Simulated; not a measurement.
# BaZnPF: valence-band photoemission, part 3 of 4

Aim: the valence spectrum of BaZnPF from He I to hard X-rays, and which orbitals make each feature.

DFT, PBE, plane-wave PAW, default files, scalar-relativistic (the session's first sound run).

So far. Step 2 (The base run): At this level the gap is 0.44 eV on the path. Step 4 (With RPBE): At this level the gap is 0.53 eV on the path.

### Step 5. With r²SCAN

This step: DFT, r2SCAN, plane-wave PAW, default files, scalar-relativistic.

The run is repeated with r²SCAN on the same cell, to see how much the levels hang on the functional.

input.yaml reads:

```yaml
crystal:
  lattice:
    - [4.15634, 0.0, 0.0]
    - [0.0, 4.15634, 0.0]
    - [0.0, 0.0, 9.45743]
  atoms:
    - { symbol: Ba, position: [0.0, 0.5, 0.66823] }
    - { symbol: Ba, position: [0.5, 0.0, 0.33177] }
    - { symbol: Zn, position: [0.0, 0.0, 0.0] }
    - { symbol: Zn, position: [0.5, 0.5, 0.0] }
    - { symbol: P, position: [0.5, 0.0, 0.8509] }
    - { symbol: P, position: [0.0, 0.5, 0.1491] }
    - { symbol: F, position: [0.0, 0.0, 0.5] }
    - { symbol: F, position: [0.5, 0.5, 0.5] }
kpoints:
  mp_grid: { grid: [6, 6, 4] }
  band_path:
    path:
      - [[0.0, 0.0, 0.0], [0.0, 0.5, 0.0], [0.5, 0.5, 0.0], [0.0, 0.0, 0.0], [0.0, 0.0, 0.5], [0.0, 0.5, 0.5], [0.5, 0.5, 0.5], [0.0, 0.0, 0.5]]
      - [[0.0, 0.5, 0.0], [0.0, 0.5, 0.5]]
      - [[0.5, 0.5, 0.0], [0.5, 0.5, 0.5]]
    npoints: 10
scf:
  occupations: { method: fermi_dirac, width: 0.02 }
  n_extra_bands: 20
hamiltonian:
  xc: r2scan
  pseudopotentials: { kind: paw }
output:
  forces: true
  stress: true
  dos:
    projected: true
    de: 0.05
    e_range: [-30, 12]
    nscf_kmesh: { grid: [10, 10, 6] }
  fatbands: true
```

Command:

```sh
dft run input.yaml --threads 2 --pin off --max-ram 4096MiB --backend cpu --events-out ev --progress --plain --runs-dir out
```

Numbers of over 12 decimals in the logs are rounded to 6 here.

The log of the run:

```text
[...]
Crystal: 8 atoms, lattice volume = 163.379 Å³
Basis set: ecut = 500 eV, 4163 PW (Γ), exchange–correlation on 128×128×288 points (64 copies of the dense FFT grid, shifted against one another)
Bands: 54, of which v1, the nominal top of the filled ones, is band 34 counted from 1 (33 counted from 0)
Symmetry: 16 space group operations
[...]
k-points: 30 of 144
[...]
SCF iter   1: F=—  HF=-21729.057574 eV  |F-HF|=—  |Δ(HF+E_count)|=         —  Δρ=1.27e-2  dr2=1.83e-1  dr2_τ=8.25e-2  ethr=1.77e-3  ⟨swp⟩=9.7  Hψ=9953  notcnv=0  defer=171
[...]
SCF iter   8: F=-21729.173138 eV  HF=-21729.173138 eV  |F-HF|=1.57e-8  |Δ(HF+E_count)|=   3.62e-7  Δρ=6.39e-6  dr2=5.21e-8  dr2_τ=2.12e-9  ethr=1.47e-10  ⟨swp⟩=19.9  Hψ=12611  notcnv=0
SCF 1 converged in 8 iterations: F = -21729.173138 eV  dr2 = 5.21e-8
[...]
SCF converged after 8 iterations
Free energy (F): -21729.173138 eV
[...]
Internal energy: -21729.173138 eV  (E = F + TS)
E sigma→0 (E₀):  -21729.173138 eV
Fermi energy:    8.699472 eV
[...]
--- Forces (eV/Å), atoms counted from 1 ---
  atom   1  Ba     0.00000000     0.00000000     0.01347839
  atom   2  Ba     0.00000000     0.00000000    -0.01347839
  atom   3  Zn     0.00000000     0.00000000    -0.00000000
  atom   4  Zn    -0.00000000     0.00000000    -0.00000000
  atom   5  P      0.00000000     0.00000000     0.18045658
  atom   6  P      0.00000000     0.00000000    -0.18045658
  atom   7  F      0.00000000     0.00000000     0.00000000
  atom   8  F      0.00000000     0.00000000     0.00000000
  max |Σ_I F_I| component: 4.86e-17 eV/Å
--- Stress (GPa, compression-positive) ---
       -0.446650       0.000000       0.000000
        0.000000      -0.446650       0.000000
        0.000000       0.000000      -0.194217
  P = ⅓ Tr σ = -0.3625 GPa (-3.625 kbar)
--- Band table (eV; the first three rows and the last of 30) ---
  k-point 0: bands = [... 30 lower, 6.0505, 7.7757, 8.3169, 8.3169, 9.0463, 10.2518, 10.9413, 11.3130, ... 16 higher]
  k-point 1: bands = [... 30 lower, 6.0498, 7.6614, 8.3140, 8.3140, 9.0952, 10.3175, 10.7012, 11.5822, ... 16 higher]
  k-point 2: bands = [... 30 lower, 6.0490, 7.5478, 8.3112, 8.3112, 9.1517, 10.4064, 10.5023, 11.8702, ... 16 higher]
  k-point 29: bands = [... 30 lower, 5.8478, 5.8478, 5.8605, 5.8605, 11.3901, 11.3901, 11.9768, 11.9768, ... 16 higher]
```

Run time: 89 s. Hardware: 2 threads of AMD EPYC 7R43, shared host; peak memory 1 GiB.

This step gave:

```yaml
free_energy: -21729.1731 eV
fermi_energy: 8.699 eV
gap_by_band_count: 0.7294 eV
pressure: -0.3625 GPa
share_of_occupied_states_in_no_projected_shell: 0.0145 of the occupied states in the window
gap_on_the_path: 0.73 eV
```

The electronic bands at the labelled points (eV, zero at the Fermi level; v1 is the highest filled band, c1 the lowest empty one):

```csv
point,v4,v3,v2,v1,c1,c2,c3,c4
Γ,-2.65,-0.93,-0.39,-0.39,0.34,1.55,2.24,2.61
halfway,-2.23,-1.62,-0.91,-0.62,1.41,2.59,2.74,3.46
X,-1.40,-1.40,-1.34,-1.34,2.03,2.03,2.92,2.92
halfway,-2.65,-2.65,-1.91,-1.91,2.66,2.66,3.32,3.32
M,-2.91,-2.91,-2.79,-2.79,2.52,2.52,3.19,3.19
halfway,-3.42,-1.91,-1.62,-1.25,2.67,3.03,3.43,3.43
Γ,-2.65,-0.93,-0.39,-0.39,0.34,1.55,2.24,2.61
halfway,-2.65,-1.04,-0.39,-0.39,0.39,1.62,2.00,2.88
Z,-2.65,-1.15,-0.39,-0.39,0.45,1.71,1.80,3.17
halfway,-2.21,-1.48,-0.89,-0.64,1.47,2.52,2.67,3.91
R,-1.38,-1.38,-1.33,-1.33,2.13,2.13,2.92,2.92
halfway,-2.65,-2.65,-1.97,-1.97,2.91,2.91,3.33,3.33
A,-2.85,-2.85,-2.84,-2.84,2.69,2.69,3.27,3.27
halfway,-3.45,-1.90,-1.61,-1.21,2.81,3.27,3.47,3.94
Z,-2.65,-1.15,-0.39,-0.39,0.45,1.71,1.80,3.17
jump to X,-1.40,-1.40,-1.34,-1.34,2.03,2.03,2.92,2.92
halfway,-1.39,-1.39,-1.33,-1.33,2.07,2.07,2.93,2.93
R,-1.38,-1.38,-1.33,-1.33,2.13,2.13,2.92,2.92
jump to M,-2.91,-2.91,-2.79,-2.79,2.52,2.52,3.19,3.19
halfway,-2.88,-2.88,-2.82,-2.82,2.60,2.60,3.23,3.23
A,-2.85,-2.85,-2.84,-2.84,2.69,2.69,3.27,3.27
```

Of the projections kept (Ba s, Ba p, Zn s, Zn d, P s, P p, F p, not projected), the largest for each band there; the rest of the weight can lie on other orbitals:

```csv
point,v4,v3,v2,v1,c1,c2,c3,c4
Γ,P p 0.85,P p 0.79,P p 0.91,P p 0.91,Zn s 0.78,not projected 0.86,not projected 0.99,Ba s 0.37
X,P p 0.85,P p 0.85,P p 0.88,P p 0.88,Zn s 0.38,Zn s 0.38,not projected 0.94,not projected 0.94
M,P p 0.86,P p 0.86,P p 0.88,P p 0.88,not projected 0.54,not projected 0.54,not projected 0.45,not projected 0.45
Γ,P p 0.85,P p 0.79,P p 0.91,P p 0.91,Zn s 0.78,not projected 0.86,not projected 0.99,Ba s 0.37
Z,P p 0.85,P p 0.75,P p 0.91,P p 0.91,Zn s 0.82,not projected 0.93,not projected 1.00,P s 0.32
R,P p 0.88,P p 0.88,P p 0.88,P p 0.88,not projected 0.39,not projected 0.39,not projected 0.83,not projected 0.83
```

The DOS has structure finer than the step of the table below, so its rows give means over 1 eV, whole bins alone (the curve runs from -30.0 to 7.72 eV). Peaks (eV: height): total -25.4: 21.3, -13.2: 24.0, -7.5: 38.7, -7.3: 41.6; Zn 3d -7.5: 37.0, -7.3: 40.7; F 2p -6.0: 16.1, -5.6: 10.5, -5.3: 15.1; P 3p -4.8: 4.14, -4.0: 2.04, -1.7: 4.57, 3.3: 1.64; P 3s -10.4: 9.23.

* holds the states left over by the projection beside any projected weight of its own. Table of DOS by E, zero at the Fermi level; means over each step; 7 of 12 lines; values in states/eV/cell:

```csv
E (eV),total,Zn 3d,F 2p,P 3p,P 3s,Zn 4s,Ba 5p
-29,0.508,0,7.7e-4,0.00283,1.5e-5,2.4e-4,1.3e-4
-28,3.49,1.5e-4,0.0230,0.0263,0.00114,0.00385,8.4e-4
-27,0,0,0,0,0,0,0
-26,0.666,0,1.2e-4,2.5e-4,4.8e-5,8.8e-5,0.00880
-25,3.33,0,7.1e-4,0.00191,0.00111,0.00149,0.0366
-24,0,0,0,0,0,0,0
-23,0,0,0,0,0,0,0
-22,0,0,0,0,0,0,0
-21,0,0,0,0,0,0,0
-20,0,0,0,0,0,0,0
-19,0,0,0,0,0,0,0
-18,0,0,0,0,0,0,0
-17,0,0,0,0,0,0,0
-16,0,0,0,0,0,0,0
-15,0,0,0,0,0,0,0
-14,2.12,0.00170,0.0878,0.0244,0.0802,0.0300,1.86
-13,9.88,0.00498,0.271,0.0915,0.0911,0.0433,9.28
-12,0.0574,5.3e-4,3.3e-4,0.00242,0.0230,0.0159,0.0102
-11,2.21,0.132,0.0116,0.0710,1.35,0.394,0.0156
-10,1.73,0.233,0.00633,0.0230,1.29,0.0416,0
-9,0,0,0,0,0,0,0
-8,6.21,5.85,0.00916,0.215,0.0212,0.0857,0
-7,13.8,13.2,0.0328,0.208,0.236,0.0830,0
-6,9.08,0.0567,8.23,0.120,0.0259,0.0275,0
-5,5.11,0.175,2.91,1.09,0.177,0.533,0
-4,1.65,0.0812,0.0418,0.892,0.236,0.314,0
-3,1.98,0.0420,0.0219,1.60,0.00722,0.0466,0
-2,3.27,0.109,0.0258,2.76,0.00916,0.0267,0
-1,2.83,0.111,0.0169,2.45,0.0119,0.00542,0
0,0.0795,0.00351,2.9e-4,0.0683,1.6e-4,0.00320,0
1,0.244,0.00139,5.4e-4,0.0168,0.00172,0.135,0
2,1.43,0.00545,0.00523,0.137,0.0459,0.335,0
3,5.66,0.0135,0.0339,0.705,0.161,0.945,0
4,4.23,0.00571,0.0240,0.170,0.0620,0.134,0
5,5.76,0.00504,0.0340,0.194,0.0530,0.105,0
6,6.72,0.00386,0.0373,0.223,0.0416,0.141,0
7,6.84,0.00305,0.0343,0.265,0.0219,0.178,0
```

The two runs compared:

```csv
quantity,this run,base run,difference
gap on the path (eV),0.73,0.44,0.29
```

The two runs differ clearly in the gap on the path: 0.73 eV against 0.44 eV.

At this level the gap is 0.73 eV on the path.

### Step 6. A coarser DOS mesh

This step: DFT, PBE, plane-wave PAW, default files, scalar-relativistic.

A coarser mesh is cheaper; this run shows what it does to the DOS. The DOS is also smeared by Gaussians here, in place of tetrahedra.

input.yaml, the sections that differ from step 5:

```yaml
kpoints:
  mp_grid: { grid: [6, 6, 4] }
hamiltonian:
  xc: pbe
  pseudopotentials: { kind: paw }
output:
  forces: true
  stress: true
  dos:
    projected: true
    de: 0.05
    e_range: [-30, 12]
    nscf_kmesh: { grid: [4, 4, 2] }
    method: { smearing: { sigma: 0.1, scheme: gaussian } }
# crystal, scf: as in step 5
```

The log of the run:

```text
[...]
Crystal: 8 atoms, lattice volume = 163.379 Å³
Basis set: ecut = 420 eV, 3159 PW (Γ), exchange–correlation on 60×60×128 points (8 copies of the dense FFT grid, shifted against one another)
Bands: 54, of which v1, the nominal top of the filled ones, is band 34 counted from 1 (33 counted from 0)
Symmetry: 16 space group operations
[...]
k-points: 30 of 144
[...]
SCF iter   1: F=—  HF=-21674.910372 eV  |F-HF|=—  |Δ(HF+E_count)|=         —  Δρ=1.69e-3  dr2=5.60e-3  ethr=1.77e-3  ⟨swp⟩=9.7  Hψ=10042  notcnv=0  defer=188
[...]
SCF iter   8: F=-21674.910763 eV  HF=-21674.910763 eV  |F-HF|=4.72e-9  |Δ(HF+E_count)|=   1.85e-7  Δρ=1.89e-6  dr2=6.25e-9  ethr=1.47e-10  ⟨swp⟩=20.5  Hψ=12477  notcnv=0
SCF 1 converged in 8 iterations: F = -21674.910763 eV  dr2 = 6.25e-9
[...]
SCF converged after 8 iterations
Free energy (F): -21674.910763 eV
[...]
Internal energy: -21674.910763 eV  (E = F + TS)
E sigma→0 (E₀):  -21674.910763 eV
Entropy (-TS):   -0.000000 eV (-0.000 meV/atom)
Fermi energy:    8.719518 eV
[...]
--- Forces (eV/Å), atoms counted from 1 ---
  atom   1  Ba    -0.00000000     0.00000000     0.14649503
  atom   2  Ba    -0.00000000     0.00000000    -0.14649503
  atom   3  Zn     0.00000000     0.00000000     0.00000000
  atom   4  Zn    -0.00000000     0.00000000     0.00000000
  atom   5  P      0.00000000     0.00000000    -0.03703450
  atom   6  P      0.00000000     0.00000000     0.03703450
  atom   7  F      0.00000000     0.00000000     0.00000000
  atom   8  F      0.00000000     0.00000000     0.00000000
  max |Σ_I F_I| component: 7.63e-17 eV/Å
--- Stress (GPa, compression-positive) ---
        0.909240       0.000000       0.000000
        0.000000       0.909240       0.000000
        0.000000       0.000000       1.039894
  P = ⅓ Tr σ = 0.9528 GPa (9.528 kbar)
--- Band table (eV; the first three rows and the last of 30) ---
  k-point 0: bands = [... 30 lower, 6.2979, 7.9431, 8.4818, 8.4818, 8.9215, 10.1198, 10.7938, 10.9158, ... 16 higher]
  k-point 1: bands = [... 30 lower, 6.2971, 7.8136, 8.4788, 8.4788, 8.9705, 10.1756, 10.5446, 11.1945, ... 16 higher]
  k-point 2: bands = [... 30 lower, 6.2963, 7.6868, 8.4759, 8.4759, 9.0273, 10.2553, 10.3424, 11.4956, ... 16 higher]
  k-point 29: bands = [... 30 lower, 6.0847, 6.0847, 6.0952, 6.0952, 11.1977, 11.1977, 11.7686, 11.7686, ... 16 higher]
```

Wall time 15 s (2 threads); peak memory 0.63 GiB.

Numbers from this step:

```
free energy                                    : -21674.9108 eV
Fermi energy                                   : 8.720 eV
gap by band count                              : 0.4397 eV
pressure                                       : 0.9528 GPa
share of occupied states in no projected shell : 0.015 of the occupied states in the window
DOS at the Fermi level                         : 0.0361 states/eV/cell
```

Side by side:

```csv
quantity,this run,base run,difference
DOS at the Fermi level (states/eV/cell),0.0361,0,0.0361
```

### Step 7. Other settings

This step: DFT, revpbe, plane-wave PAW, default files, scalar-relativistic; changed: hamiltonian.xc = "revpbe", scf.eigensolver.kind = "davidson".

Some settings are changed to see whether the read-outs move.

input.yaml, as its differences from that of step 6:

```diff
@@ -19,4 +19,5 @@
   n_extra_bands: 20
+  eigensolver: { kind: davidson }
 hamiltonian:
-  xc: pbe
+  xc: revpbe
   pseudopotentials: { kind: paw }
@@ -29,3 +30,2 @@
     e_range: [-30, 12]
-    nscf_kmesh: { grid: [4, 4, 2] }
-    method: { smearing: { sigma: 0.1, scheme: gaussian } }
+    nscf_kmesh: { grid: [10, 10, 6] }
```

The log of the run:

```text
[...]
Crystal: 8 atoms, lattice volume = 163.379 Å³
Basis set: ecut = 420 eV, 3159 PW (Γ), exchange–correlation on 60×60×128 points (8 copies of the dense FFT grid, shifted against one another)
Bands: 54, of which v1, the nominal top of the filled ones, is band 34 counted from 1 (33 counted from 0)
Symmetry: 16 space group operations
[...]
k-points: 30 of 144
[...]
SCF iter   1: F=—  HF=-21703.833649 eV  |F-HF|=—  |Δ(HF+E_count)|=         —  Δρ=3.12e-3  dr2=1.20e-2  ethr=1.77e-3  ⟨swp⟩=13.7  Hψ=10476  notcnv=0
[...]
SCF iter   9: F=-21703.833706 eV  HF=-21703.833706 eV  |F-HF|=1.98e-8  |Δ(HF+E_count)|=   2.11e-7  Δρ=1.90e-6  dr2=8.72e-9  ethr=1.00e-12  ⟨swp⟩=4.0  Hψ=3776  notcnv=0
SCF 1 converged in 9 iterations: F = -21703.833706 eV  dr2 = 8.72e-9
  Residual-converged pass: the last iteration was solved by the pass's rule, and is the pass (adopted: true)  max |occ|·‖R‖ = 6.6e-6 eV (tolerance 6.7e-6 eV)  dr2=8.72e-9  dr2_onsite=1.29e-9
[...]
SCF converged after 9 iterations
Free energy (F): -21703.833706 eV
[...]
Internal energy: -21703.833705 eV  (E = F + TS)
E sigma→0 (E₀):  -21703.833706 eV
Entropy (-TS):   -0.000000 eV (-0.000 meV/atom)
Fermi energy:    8.839003 eV
[...]
--- Forces (eV/Å), atoms counted from 1 ---
  atom   1  Ba     0.00000000     0.00000000     0.26312186
  atom   2  Ba     0.00000000     0.00000000    -0.26312186
  atom   3  Zn    -0.00000000     0.00000000    -0.00000000
  atom   4  Zn    -0.00000000     0.00000000     0.00000000
  atom   5  P      0.00000000     0.00000000    -0.09093706
  atom   6  P      0.00000000     0.00000000     0.09093706
  atom   7  F      0.00000000     0.00000000     0.00000000
  atom   8  F      0.00000000     0.00000000     0.00000000
  max |Σ_I F_I| component: 2.78e-17 eV/Å
--- Stress (GPa, compression-positive) ---
        2.776520       0.000000       0.000000
        0.000000       2.776520       0.000000
        0.000000       0.000000       2.883006
  P = ⅓ Tr σ = 2.8120 GPa (28.120 kbar)
--- Band table (eV; the first three rows and the last of 30) ---
  k-point 0: bands = [... 30 lower, 6.3924, 8.0464, 8.5692, 8.5692, 9.0731, 10.2618, 10.9331, 11.1250, ... 16 higher]
  k-point 1: bands = [... 30 lower, 6.3917, 7.9240, 8.5664, 8.5664, 9.1212, 10.3168, 10.6920, 11.3876, ... 16 higher]
  k-point 2: bands = [... 30 lower, 6.3910, 7.8038, 8.5635, 8.5635, 9.1768, 10.3917, 10.4946, 11.6735, ... 16 higher]
  k-point 29: bands = [... 30 lower, 6.1800, 6.1800, 6.1904, 6.1904, 11.3436, 11.3436, 11.8951, 11.8951, ... 16 higher]
```

Elapsed: 37 s, on 2 threads; peak memory 0.7 GiB.

This step gave:

```
free energy            : -21703.8337 eV
Fermi energy           : 8.839 eV
gap by band count      : 0.5039 eV
pressure               : 2.812 GPa
DOS at the Fermi level : 0 states/eV/cell
```

[end of part 3 of 4]

[Logs are printed without paths, hosts, clocks, repeated set-up lines and the standing remarks that a program may print on its own settings, such as how far it seeks lower states.]

[Hosts, paths, dates, database ids (printed as entryN), source tags and the programs' standing remarks are cut or masked in the printed files.]

[Maps of the electrostatic potential energy from the program leave out the sawtooth potential of an applied field or a dipole correction, so their vacuum need not be flat; work functions include it.]

[Peak lists hold at most the 14 tallest peaks of each spectrum; further lines can be left out.]
